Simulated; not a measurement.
# ZnO (P6_3mc): the host for defect calculations, part 2 of 3

Aim: the runs on the perfect crystal ZnO (P6_3mc) that a defect calculation needs first.

Plane-wave PAW DFT, r2SCAN; relaxation of the host's cell and atoms (the session's first sound run).

So far: Starting point; Host cell relaxation; Primitive cell on a dense mesh; Self-consistent run.

## (5) Defect free supercell relaxed from its symmetric sites

This cell, the one that will hold the defects, is built from the relaxed host. Its coarser k-points can move the atoms a little, so it is relaxed from the symmetric sites, as the reference for the test of stability.

This step: plane-wave PAW DFT, r2SCAN; relaxation of the defect-free supercell from its symmetric sites.

Contents of pristine.symmetric/input.yaml:

```yaml
crystal:
  lattice:
    - [9.7046480547, 5.6029810511, 0.0]
    - [-9.7046479546, 5.6029812246, 0.0]
    - [0.0, 0.0, 10.425211783]
  atoms:
    - { symbol: Zn, position: [0.0, 0.1666666666, 0.2491091074] }
    - { symbol: Zn, position: [0.1666666666, 0.0, 0.2491091074] }
    - { symbol: Zn, position: [0.3333333334, 0.3333333333, 0.2491091074] }
    - { symbol: Zn, position: [0.0, 0.3333333334, 0.4991091074] }
    - { symbol: Zn, position: [0.1666666666, 0.1666666667, 0.4991091074] }
    - { symbol: Zn, position: [0.3333333334, 0.0, 0.4991091074] }
    - { symbol: O, position: [0.0, 0.3333333334, 0.1888908926] }
    - { symbol: O, position: [0.1666666666, 0.1666666667, 0.1888908926] }
    - { symbol: O, position: [0.3333333334, 0.0, 0.1888908926] }
    - { symbol: O, position: [0.0, 0.1666666666, 0.4388908926] }
    - { symbol: O, position: [0.1666666666, 0.0, 0.4388908926] }
    - { symbol: O, position: [0.3333333334, 0.3333333333, 0.4388908926] }
    - { symbol: Zn, position: [0.0, 0.1666666666, 0.7491091074] }
    - { symbol: Zn, position: [0.1666666666, 0.0, 0.7491091074] }
    - { symbol: Zn, position: [0.3333333334, 0.3333333333, 0.7491091074] }
    - { symbol: Zn, position: [0.0, 0.3333333334, 0.9991091074] }
    - { symbol: Zn, position: [0.1666666666, 0.1666666667, 0.9991091074] }
    - { symbol: Zn, position: [0.3333333334, 0.0, 0.9991091074] }
    - { symbol: O, position: [0.0, 0.3333333334, 0.6888908926] }
    - { symbol: O, position: [0.1666666666, 0.1666666667, 0.6888908926] }
    - { symbol: O, position: [0.3333333334, 0.0, 0.6888908926] }
    - { symbol: O, position: [0.0, 0.1666666666, 0.9388908926] }
    - { symbol: O, position: [0.1666666666, 0.0, 0.9388908926] }
    - { symbol: O, position: [0.3333333334, 0.3333333333, 0.9388908926] }
    - { symbol: Zn, position: [0.0, 0.6666666666, 0.2491091074] }
    - { symbol: Zn, position: [0.1666666666, 0.5, 0.2491091074] }
    - { symbol: Zn, position: [0.3333333334, 0.8333333333, 0.2491091074] }
    - { symbol: Zn, position: [0.0, 0.8333333333, 0.4991091074] }
    - { symbol: Zn, position: [0.1666666666, 0.6666666667, 0.4991091074] }
    - { symbol: Zn, position: [0.3333333334, 0.5, 0.4991091074] }
[... 60 atom lines left out ...]
    - { symbol: O, position: [0.5, 0.8333333333, 0.6888908926] }
    - { symbol: O, position: [0.6666666666, 0.6666666667, 0.6888908926] }
    - { symbol: O, position: [0.8333333333, 0.5, 0.6888908926] }
    - { symbol: O, position: [0.5, 0.6666666666, 0.9388908926] }
    - { symbol: O, position: [0.6666666666, 0.5, 0.9388908926] }
    - { symbol: O, position: [0.8333333333, 0.8333333333, 0.9388908926] }
basis:
  ecutwfc: 500
  xc_grid: 2
hamiltonian:
  xc: r2scan
kpoints:
  mp_grid: { grid: [1, 1, 1] }
scf:
  occupations: { method: fermi_dirac, width: 0.01 }
  max_iter: 80
output:
  forces: true
relax:
  f_tol: 0.01
  max_steps: 60
  escape_saddle: false
checkpoint:
  write: "../pristine.symmetric.run"
  compress: false
  write_wavefunctions: false
  write_every: 100000
```

The run is started by

```bash
> dft run input.yaml --threads 4 --pin off --max-ram 14131MiB --backend cpu --events-out ev --progress --plain --runs-dir out
```

Numbers of over 12 decimals in the logs are rounded to 6 here.

Output:

```text
[...]
Crystal: 96 atoms, lattice volume = 1133.741 Å³
Basis set: ecut = 500 eV, 28701 PW (Γ), exchange–correlation on 180×180×160 points (8 copies of the dense FFT grid, shifted against one another)
Bands: 528, of which v1, the nominal top of the filled ones, is band 432 counted from 1 (431 counted from 0)
Symmetry: 288 space group operations
[...]
k-points: 1
[...]
SCF iter   1: F=—  HF=-186955.403157 eV  |F-HF|=—  |Δ(HF+E_count)|=         —  Δρ=2.06e-2  dr2=2.39e0  dr2_τ=2.47e0  ethr=1.77e-3  ⟨swp⟩=5.0  Hψ=1970  notcnv=0  defer=26
[...]
SCF iter   7: F=-186955.860720 eV  HF=-186955.860720 eV  |F-HF|=1.72e-7  |Δ(HF+E_count)|=   1.72e-5  Δρ=1.41e-5  dr2=2.04e-6  dr2_τ=9.96e-8  ethr=2.89e-10  ⟨swp⟩=4.0  Hψ=1791  notcnv=0
SCF 1 converged in 7 iterations: F = -186955.860720 eV  dr2 = 2.04e-6
[...]
relax step   1: F+E_penalty+E_count = -186955.86072016 eV  Δ(F+E_penalty+E_count) = +0.000e0 eV  max|allowed force component| = 3.854e-3 eV/Å  Δτ_max = 0.0000 Å  (7 SCF iters, dr2 threshold 2.50e-6 eV, accepted)
[...]
SCF iter   4: F=-186955.860721 eV  HF=-186955.860721 eV  |F-HF|=5.97e-9  |Δ(HF+E_count)|=   7.83e-9  Δρ=1.54e-6  dr2=1.41e-8  dr2_τ=2.42e-10  ethr=1.16e-11  ⟨swp⟩=4.0  Hψ=1416  notcnv=0
SCF 2 converged in 4 iterations: F = -186955.860721 eV  dr2 = 1.41e-8
relax step   2: F+E_penalty+E_count = -186955.86072054 eV  Δ(F+E_penalty+E_count) = -3.865e-7 eV  max|allowed force component| = 3.833e-3 eV/Å  Δτ_max = 0.0000 Å  (4 SCF iters, accepted)
[...]
SCF iter   2: F=-186955.860721 eV  HF=-186955.860721 eV  |F-HF|=2.33e-10  |Δ(HF+E_count)|=  7.28e-10  Δρ=5.04e-7  dr2=2.52e-9  dr2_τ=1.39e-10  ethr=1.57e-12  ⟨swp⟩=4.0  Hψ=1351  notcnv=0
SCF 3 converged in 2 iterations: F = -186955.860721 eV  dr2 = 2.52e-9
SCF converged after 2 iterations
Free energy (F): -186955.860721 eV
[...]
Internal energy: -186955.860721 eV  (E = F + TS)
E sigma→0 (E₀):  -186955.860721 eV
Fermi energy:    7.599775 eV
[...]
--- Forces (eV/Å), atoms counted from 1 ---
  atom   1  Zn    -0.00000000     0.00000000    -0.00656667
  atom   2  Zn    -0.00000000     0.00000000    -0.00656667
  atom   3  Zn    -0.00000000     0.00000000    -0.00656667
  atom   4  Zn    -0.00000000    -0.00000000    -0.00656667
  atom   5  Zn    -0.00000000    -0.00000000    -0.00656667
  atom   6  Zn    -0.00000000    -0.00000000    -0.00656667
  atom   7  O      0.00000000    -0.00000000     0.00109809
  atom   8  O      0.00000000    -0.00000000     0.00109809
  atom   9  O      0.00000000    -0.00000000     0.00109809
  atom  10  O      0.00000000     0.00000000     0.00109809
  atom  11  O      0.00000000    -0.00000000     0.00109809
  atom  12  O      0.00000000     0.00000000     0.00109809
  atom  13  Zn    -0.00000000     0.00000000    -0.00656667
  atom  14  Zn    -0.00000000    -0.00000000    -0.00656667
  atom  15  Zn    -0.00000000     0.00000000    -0.00656667
  atom  16  Zn    -0.00000000    -0.00000000    -0.00656667
  atom  17  Zn    -0.00000000    -0.00000000    -0.00656667
  atom  18  Zn    -0.00000000    -0.00000000    -0.00656667
  atom  19  O      0.00000000    -0.00000000     0.00109809
  atom  20  O      0.00000000    -0.00000000     0.00109809
  atom  21  O      0.00000000    -0.00000000     0.00109809
  atom  22  O      0.00000000     0.00000000     0.00109809
  atom  23  O      0.00000000    -0.00000000     0.00109809
  atom  24  O      0.00000000     0.00000000     0.00109809
  atom  25  Zn    -0.00000000     0.00000000    -0.00656667
  atom  26  Zn    -0.00000000    -0.00000000    -0.00656667
  atom  27  Zn    -0.00000000     0.00000000    -0.00656667
  atom  28  Zn    -0.00000000     0.00000000    -0.00656667
  atom  29  Zn    -0.00000000    -0.00000000    -0.00656667
  atom  30  Zn    -0.00000000    -0.00000000    -0.00656667
  atom  31  O      0.00000000     0.00000000     0.00109809
  atom  32  O      0.00000000    -0.00000000     0.00109809
  atom  33  O      0.00000000    -0.00000000     0.00109809
  atom  34  O      0.00000000     0.00000000     0.00109809
  atom  35  O      0.00000000     0.00000000     0.00109809
  atom  36  O      0.00000000     0.00000000     0.00109809
  atom  37  Zn    -0.00000000     0.00000000    -0.00656667
  atom  38  Zn    -0.00000000    -0.00000000    -0.00656667
  atom  39  Zn    -0.00000000     0.00000000    -0.00656667
  atom  40  Zn    -0.00000000    -0.00000000    -0.00656667
[...]
atom  85  Zn    -0.00000000     0.00000000    -0.00656667
  atom  86  Zn    -0.00000000     0.00000000    -0.00656667
  atom  87  Zn    -0.00000000     0.00000000    -0.00656667
  atom  88  Zn    -0.00000000    -0.00000000    -0.00656667
  atom  89  Zn    -0.00000000    -0.00000000    -0.00656667
  atom  90  Zn    -0.00000000    -0.00000000    -0.00656667
  atom  91  O      0.00000000    -0.00000000     0.00109809
  atom  92  O      0.00000000    -0.00000000     0.00109809
  atom  93  O      0.00000000    -0.00000000     0.00109809
  atom  94  O      0.00000000     0.00000000     0.00109809
  atom  95  O      0.00000000     0.00000000     0.00109809
  atom  96  O      0.00000000     0.00000000     0.00109809
  max |Σ_I F_I| component: 2.62e-1 eV/Å
--- Relaxed structure (2 steps of the walk, 2 accepted, 0 SCFs on fresh bases) ---
  F+E_penalty+E_count = -186955.86072054 eV   max|allowed force component| = 3.833e-3 eV/Å
  atoms:
    - { symbol: Zn, position: [-2.7755575615628914e-17, 0.166667, 0.249109] }
    - { symbol: Zn, position: [0.166667, 0.0, 0.249109] }
    - { symbol: Zn, position: [0.333333, 0.333333, 0.249109] }
    - { symbol: Zn, position: [-2.7755575615628914e-17, 0.333333, 0.4991091074] }
    - { symbol: Zn, position: [0.166667, 0.166667, 0.4991091074] }
    - { symbol: Zn, position: [0.333333, 0.0, 0.4991091074] }
    - { symbol: O, position: [-2.7755575615628914e-17, 0.333333, 0.1888908926] }
    - { symbol: O, position: [0.166667, 0.166667, 0.1888908926] }
    - { symbol: O, position: [0.333333, 0.0, 0.1888908926] }
    - { symbol: O, position: [-2.7755575615628914e-17, 0.166667, 0.4388908926] }
    - { symbol: O, position: [0.166667, 0.0, 0.4388908926] }
    - { symbol: O, position: [0.333333, 0.333333, 0.4388908926] }
    - { symbol: Zn, position: [-2.7755575615628914e-17, 0.166667, 0.7491091074] }
    - { symbol: Zn, position: [0.166667, 0.0, 0.7491091074] }
    - { symbol: Zn, position: [0.333333, 0.333333, 0.7491091074] }
    - { symbol: Zn, position: [-2.7755575615628914e-17, 0.333333, 0.9991091074] }
    - { symbol: Zn, position: [0.166667, 0.166667, 0.9991091074] }
    - { symbol: Zn, position: [0.333333, 0.0, 0.9991091074] }
    - { symbol: O, position: [-2.7755575615628914e-17, 0.333333, 0.688891] }
    - { symbol: O, position: [0.166667, 0.166667, 0.688891] }
    - { symbol: O, position: [0.333333, 0.0, 0.688891] }
    - { symbol: O, position: [-2.7755575615628914e-17, 0.166667, 0.938891] }
    - { symbol: O, position: [0.166667, 0.0, 0.938891] }
    - { symbol: O, position: [0.333333, 0.333333, 0.938891] }
    - { symbol: Zn, position: [0.0, 0.666667, 0.249109] }
    - { symbol: Zn, position: [0.166667, 0.5, 0.249109] }
    - { symbol: Zn, position: [0.333333, 0.833333, 0.249109] }
    - { symbol: Zn, position: [0.0, 0.833333, 0.4991091074] }
    - { symbol: Zn, position: [0.166667, 0.666667, 0.4991091074] }
    - { symbol: Zn, position: [0.333333, 0.500000, 0.4991091074] }
    - { symbol: O, position: [0.0, 0.833333, 0.1888908926] }
    - { symbol: O, position: [0.166667, 0.666667, 0.1888908926] }
    - { symbol: O, position: [0.333333, 0.500000, 0.1888908926] }
    - { symbol: O, position: [0.0, 0.666667, 0.4388908926] }
    - { symbol: O, position: [0.166667, 0.5, 0.4388908926] }
    - { symbol: O, position: [0.333333, 0.833333, 0.4388908926] }
    - { symbol: Zn, position: [0.0, 0.666667, 0.7491091074] }
    - { symbol: Zn, position: [0.166667, 0.5, 0.7491091074] }
    - { symbol: Zn, position: [0.333333, 0.833333, 0.7491091074] }
    - { symbol: Zn, position: [0.0, 0.833333, 0.9991091074] }
    - { symbol: Zn, position: [0.166667, 0.666667, 0.9991091074] }
    - { symbol: Zn, position: [0.333333, 0.500000, 0.9991091074] }
    - { symbol: O, position: [0.0, 0.833333, 0.688891] }
    - { symbol: O, position: [0.166667, 0.666667, 0.688891] }
    - { symbol: O, position: [0.333333, 0.500000, 0.688891] }
    - { symbol: O, position: [0.0, 0.666667, 0.938891] }
    - { symbol: O, position: [0.166667, 0.5, 0.938891] }
    - { symbol: O, position: [0.333333, 0.833333, 0.938891] }
    - { symbol: Zn, position: [0.5, 0.166667, 0.249109] }
    - { symbol: Zn, position: [0.666667, 5.551115123125783e-17, 0.249109] }
    - { symbol: Zn, position: [0.833333, 0.333333, 0.249109] }
    - { symbol: Zn, position: [0.5, 0.333333, 0.4991091074] }
    - { symbol: Zn, position: [0.666667, 0.166667, 0.4991091074] }
    - { symbol: Zn, position: [0.833333, 1.1102230246251565e-16, 0.4991091074] }
    - { symbol: O, position: [0.5, 0.333333, 0.1888908926] }
    - { symbol: O, position: [0.666667, 0.166667, 0.1888908926] }
    - { symbol: O, position: [0.833333, 1.1102230246251565e-16, 0.1888908926] }
    - { symbol: O, position: [0.5, 0.166667, 0.4388908926] }
    - { symbol: O, position: [0.666667, 5.551115123125783e-17, 0.4388908926] }
    - { symbol: O, position: [0.833333, 0.333333, 0.4388908926] }
    - { symbol: Zn, position: [0.5, 0.166667, 0.7491091074] }
    - { symbol: Zn, position: [0.666667, 5.551115123125783e-17, 0.7491091074] }
    - { symbol: Zn, position: [0.833333, 0.333333, 0.7491091074] }
    - { symbol: Zn, position: [0.5, 0.333333, 0.9991091074] }
    - { symbol: Zn, position: [0.666667, 0.166667, 0.9991091074] }
    - { symbol: Zn, position: [0.833333, 1.1102230246251565e-16, 0.9991091074] }
    - { symbol: O, position: [0.5, 0.333333, 0.688891] }
    - { symbol: O, position: [0.666667, 0.166667, 0.688891] }
    - { symbol: O, position: [0.833333, 1.1102230246251565e-16, 0.688891] }
    - { symbol: O, position: [0.5, 0.166667, 0.938891] }
    - { symbol: O, position: [0.666667, 5.551115123125783e-17, 0.938891] }
    - { symbol: O, position: [0.833333, 0.333333, 0.938891] }
    - { symbol: Zn, position: [0.5, 0.666667, 0.249109] }
    - { symbol: Zn, position: [0.666667, 0.5, 0.249109] }
    - { symbol: Zn, position: [0.833333, 0.833333, 0.249109] }
    - { symbol: Zn, position: [0.500000, 0.833333, 0.4991091074] }
    - { symbol: Zn, position: [0.666667, 0.666667, 0.4991091074] }
    - { symbol: Zn, position: [0.833333, 0.5, 0.4991091074] }
    - { symbol: O, position: [0.500000, 0.833333, 0.1888908926] }
    - { symbol: O, position: [0.666667, 0.666667, 0.1888908926] }
    - { symbol: O, position: [0.833333, 0.5, 0.1888908926] }
    - { symbol: O, position: [0.5, 0.666667, 0.4388908926] }
    - { symbol: O, position: [0.666667, 0.5, 0.4388908926] }
    - { symbol: O, position: [0.833333, 0.833333, 0.4388908926] }
    - { symbol: Zn, position: [0.5, 0.666667, 0.7491091074] }
    - { symbol: Zn, position: [0.666667, 0.5, 0.7491091074] }
    - { symbol: Zn, position: [0.833333, 0.833333, 0.7491091074] }
    - { symbol: Zn, position: [0.500000, 0.833333, 0.9991091074] }
    - { symbol: Zn, position: [0.666667, 0.666667, 0.9991091074] }
    - { symbol: Zn, position: [0.833333, 0.5, 0.9991091074] }
    - { symbol: O, position: [0.500000, 0.833333, 0.688891] }
    - { symbol: O, position: [0.666667, 0.666667, 0.688891] }
    - { symbol: O, position: [0.833333, 0.5, 0.688891] }
    - { symbol: O, position: [0.5, 0.666667, 0.938891] }
    - { symbol: O, position: [0.666667, 0.5, 0.938891] }
    - { symbol: O, position: [0.833333, 0.833333, 0.938891] }
```

Run time: 39 s. Hardware: 4 threads of Arm Neoverse V2, shared host; peak memory 2.5 GiB; 2.5 min of CPU time.

No atom moved by 0.005 Å in the relaxation.

(Continued in part 3 of 3.)

[Logs are printed without paths, hosts, clocks, repeated set-up lines and the standing remarks that a program may print on its own settings, such as how far it seeks lower states.]

[Hosts, paths, dates, database ids (printed as entryN), source tags and the programs' standing remarks are cut or masked in the printed files.]

[Runs of the host that timed out are not shown.]

[For some hosts the program warned that the k-mesh of the response run may be too coarse for force constants and the static dielectric constant; such warnings are not always shown.]

[The program warned that the k-mesh of a response run behind this text may be too coarse: force constants, and the static dielectric constant and all else formed from them, are not shown converged.]
